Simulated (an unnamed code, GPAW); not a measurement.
**Energy-loss spectra of SbP (model structure) at finite momentum**

What would EELS show for SbP (model structure) at finite q? The cell was made here by substitution or stacking, whether or not such a phase is known. The cell is first relaxed with the unnamed code.

Calculated with GPAW 26.7.0; DFT, LDA, plane-wave PAW (GPAW data sets), scalar-relativistic, RPA, finite momentum transfer.

This is a report of a sequence of runs, with most program output left out.

## (1) The structure

The cell holds 2 atoms: 1 Sb and 1 P. Cell: a = 3.895 Å, b = 3.895 Å, c = 26.468 Å, α = 90.0°, β = 90.0°, γ = 60.0°. All As replaced by P in a single layer of SbAs. Vacuum lies along c. The height across the vacuum is the one that the program set for its solve, not the one typed.

## (2) Relaxation

Spectra hang on bond lengths, so the cell is first brought to its minimum.

This step: DFT, LDA, plane-wave PAW, default files, scalar-relativistic, relaxation (unnamed code).

File input.yaml:

```yaml
crystal:
  lattice:
    - [3.8952475279, 0.0, 0.0]
    - [1.9476237639, 3.3733833132, 0.0]
    - [0.0, 0.0, 17.39222307]
  atoms:
    - { symbol: Sb, position: [0.6666666667, 0.6666666667, 0.53834886] }
    - { symbol: P, position: [0.0, 0.0, 0.46165114] }
  periodic: [true, true, false]
kpoints:
  mp_grid: { grid: [7, 7, 1] }
scf:
  occupations: { method: fermi_dirac, width: 0.05 }
hamiltonian:
  xc: lda
output:
  forces: true
  stress: true
relax:
  f_tol: 0.02
  max_steps: 50
  cell: {}
```

Launch:

```sh
$ dft run input.yaml --threads 1 --pin off --max-ram 4096MiB --backend cpu --events-out ev --progress --plain --runs-dir out
```

Elapsed: 16 s, on 1 thread of Arm Neoverse V2, shared host; peak memory 0.39 GiB.

With the open boundary the program solves in a cell lengthened to 26.5 Å along the normal; volumes below are of that cell.

The steps of the relaxation:

```
step  energy less that of the first step (eV)  largest force component (eV/Å)  volume (Å³)
   1                                   0.0000                          0.1725       347.79
   2                                  -0.1127                          1.1346       315.03
   3                                  -0.1820                          0.1656       307.28
   4                                  -0.1838                          0.0181       304.49
   5                                  -0.1838                          0.0006       305.05
  6*                                  -0.1825                          0.0015       305.05
```

Relaxation steps marked * repeat the geometry before them on a plane-wave basis chosen anew for their cell, so energy and pressure can jump there.

The run keeps the 6 symmetry operations that it works with, so distortions that break them were not tested.

```
cell as run  before  after  change
      a (Å)   3.895  3.648  -6.3 %
      b (Å)   3.895  3.648  -6.3 %
```

The atoms that moved most (Å, along periodic axes as changes of fractional coordinates times the final cell, across vacuum about the mean position):

```
atom     dx     dy      dz  length
 Sb1  0.000  0.000   0.047   0.047
  P2  0.000  0.000  -0.047   0.047
```

Final coordinates:

```xyz
2
Lattice="3.6481 0.0000 0.0000 1.8240 3.1593 0.0000 0.0000 0.0000 26.4679" Properties=species:S:1:pos:R:3
Sb    3.6481    2.1062    9.4103
P     0.0000    0.0000    7.9819
```

The relaxation ends with a largest force component of 0.0015 eV/Å.

## (3) Ground state

First the ground state: is it a metal or has it a gap?

This step: DFT, LDA, plane-wave PAW (GPAW data sets), scalar-relativistic, ground state (GPAW 26.7.0).

The cell differs from the one that the last finished run ended in (c 26.468 → 17.392 Å).

File gs.py:

```python
from ase import Atoms
from ase.dft.bandgap import bandgap
from gpaw import GPAW, PW, FermiDirac

atoms = Atoms(['Sb', 'P'],
              cell=[[3.648050726748, -0.000000000029, 0.000000000000],
                    [1.824025363399, 3.159304603644, 0.000000000000],
                    [0.000000000000, 0.000000000000, 17.392223070000]],
              scaled_positions=[[0.666666666667, 0.666666666667, 0.541063592300],
                                [0.000000000000, 1.000000000000, 0.458936407700]],
              pbc=[True, True, False])
atoms.calc = GPAW(mode=PW(500), xc='LDA', kpts={'size': (7, 7, 1), 'gamma': True},
                  occupations=FermiDirac(0.05), maxiter=150, txt='gs.txt')
print('energy (eV)', atoms.get_potential_energy())
print('Fermi level (eV)', atoms.calc.get_fermi_level())
print('valence electrons', atoms.calc.get_number_of_electrons())
print('gap (eV)', bandgap(atoms.calc, output=None)[0])
print('direct gap (eV)', bandgap(atoms.calc, direct=True, output=None)[0])
atoms.calc.write('gs.gpw')
```

Launch:

```sh
$ OMP_NUM_THREADS=1 python gs.py
```

Numbers from this step:

| Property | Result |
| --- | --- |
| energy | -10.56 eV |
| Fermi energy | -2.144 eV |
| gap on the k-mesh | 1.641 eV |
| direct gap on the mesh | 2.017 eV |
| electrons | 20 |

There is a gap, 1.64 eV on this mesh (points off the mesh can give less).

## (4) Bands for the response

The response needs many more empty bands than the density does.

This step: DFT, LDA, plane-wave PAW (GPAW data sets), scalar-relativistic, bands at fixed density (GPAW 26.7.0).

File nscf.py:

```python
from ase.dft.bandgap import bandgap
from gpaw import GPAW, FermiDirac

calc = GPAW('gs.gpw').fixed_density(kpts={'size': (24, 24, 1), 'gamma': True}, nbands=47, convergence={'bands': 41},
                                    occupations=FermiDirac(0.001), txt='nscf.txt')
print('gap (eV)', bandgap(calc, output=None)[0])
print('direct gap (eV)', bandgap(calc, direct=True, output=None)[0])
print('top band over the Fermi level (eV)', min(calc.get_eigenvalues(kpt=k)[40] for k in range(len(calc.get_ibz_k_points()))) - calc.get_fermi_level())
calc.write('full.gpw', mode='all')
```

Launch:

```sh
$ OMP_NUM_THREADS=1 python nscf.py
```

This step gave:

| Quantity | Value |
| --- | --- |
| gap on the k-mesh | 1.560 eV |
| direct gap on the mesh | 2.014 eV |

## (5) Loss at finite momentum

The inverse dielectric function at finite momentum is what electrons and inelastic X-rays measure.

This step: DFT, LDA, plane-wave PAW (GPAW data sets), scalar-relativistic, RPA, finite momentum transfer (GPAW 26.7.0).

File eels.py:

```python
import numpy as np
from gpaw.response.df import DielectricFunction

df = DielectricFunction('full.gpw', frequencies={'type': 'nonlinear', 'domega0': 0.03, 'omega2': 8},
                        ecut=30,
                        eta=0.1,
                        nbands=41,
                        truncation='2D',
                        txt='df.txt')
for i, q_c in enumerate([[0.0833333333, 0.0000000000, 0.0000000000], [0.1666666667, 0.0000000000, 0.0000000000], [0.3333333333, 0.0000000000, 0.0000000000], [0.5000000000, 0.0000000000, 0.0000000000], [0.7500000000, 0.0000000000, 0.0000000000], [1.0000000000, 0.0000000000, 0.0000000000]]):
    df.get_eels_spectrum(xc='RPA', q_c=np.array(q_c), filename=f'eels_{i}.csv')
```

Launch:

```sh
$ OMP_NUM_THREADS=1 python eels.py
```

This step gave:

- centre of weight of the strongest loss peak in the window: 8.943 eV

The loss function −Im 1/ε(q,E) has structure finer than the step of the table below, so its rows give means over 0.5 eV, whole bins alone (the curve runs from 0 to 17.0 eV). Peaks (eV: height): q = 0.17 Å⁻¹ 8.70: 1.94; q = 0.33 Å⁻¹ 8.89: 0.760, 13.25: 0.989; q = 0.66 Å⁻¹ 7.85: 0.380; q = 0.99 Å⁻¹ 8.52: 0.199, 16.44: 0.291; q = 1.49 Å⁻¹ 10.95: 0.110, 13.17: 0.124.

The momentum lies along (0.87, -0.50, 0.00); shown as far as the bands summed reach, 17 eV; for a sheet the height is as the program scales it. Loss function −Im 1/ε(q,E) against energy loss; means over each step:

```
energy loss (eV)  q = 0.17 Å⁻¹  q = 0.33 Å⁻¹  q = 0.66 Å⁻¹  q = 0.99 Å⁻¹  q = 1.49 Å⁻¹
             0.5       0.00152        7.9e-4        4.6e-4        3.4e-4        1.9e-4
             1.0       0.00342       0.00183       0.00104        7.7e-4        4.3e-4
             1.5       0.00757       0.00439       0.00216       0.00164        8.6e-4
             2.0        0.0370        0.0244       0.00919       0.00793       0.00305
             2.5        0.0536        0.0421        0.0325        0.0202        0.0118
             3.0        0.0818        0.0521        0.0452        0.0327        0.0169
             3.5         0.109        0.0595        0.0376        0.0250        0.0199
             4.0         0.166        0.0599        0.0587        0.0427        0.0237
             4.5         0.273        0.0818        0.0552        0.0562        0.0311
             5.0         0.292         0.109        0.0582        0.0551        0.0402
             5.5         0.318         0.115        0.0665        0.0772        0.0514
             6.0         0.425         0.159        0.0754        0.0962        0.0446
             6.5         0.665         0.202        0.0917        0.0959        0.0499
             7.0         0.906         0.275         0.134         0.101        0.0681
             7.5          1.11         0.376         0.202         0.110        0.0628
             8.0          1.31         0.474         0.349         0.133        0.0578
             8.5          1.71         0.585         0.277         0.183        0.0699
             9.0          1.51         0.682         0.190         0.157        0.0765
             9.5          1.21         0.601         0.201         0.146        0.0850
            10.0          1.14         0.634         0.184         0.117        0.0845
            10.5          1.09         0.645         0.195         0.113         0.104
            11.0          1.10         0.681         0.192         0.120         0.107
            11.5         0.969         0.792         0.213         0.127        0.0978
            12.0         0.779         0.871         0.261         0.122        0.0890
            12.5         0.602         0.881         0.291         0.135        0.0968
            13.0         0.505         0.937         0.289         0.139         0.117
            13.5         0.400         0.890         0.351         0.156         0.113
            14.0         0.301         0.691         0.430         0.176         0.102
            14.5         0.241         0.559         0.468         0.186         0.104
            15.0         0.234         0.474         0.498         0.199         0.114
            15.5         0.229         0.424         0.513         0.220         0.140
            16.0         0.207         0.415         0.512         0.250         0.152
            16.5         0.195         0.372         0.516         0.285         0.146
```

## (6) Outcome

| Item | Value |
| --- | --- |
| centre of weight of the strongest loss peak in the window (loss at finite momentum, q = 0.17 per Å) | 8.94 eV |

At q = 0.17 Å⁻¹ the loss function has distinct maxima near 8.7 eV and 11.1 eV. Heights and fine structure depend on the k-mesh and the broadening typed. Spin-orbit coupling is left out although heavy atoms are present. The window ends at 17 eV, and stronger loss can lie above it. Excitons are missing, and the LDA gap shifts the onset of loss.

[Machine, clock and banner lines and Python warnings are left out of the logs.]

[Logs are printed without paths, hosts, clocks, repeated set-up lines and the standing remarks that a program may print on its own settings, such as how far it seeks lower states.]

[Hosts, paths, dates, database ids (printed as entryN), source tags and the programs' standing remarks are cut or masked in the printed files.]
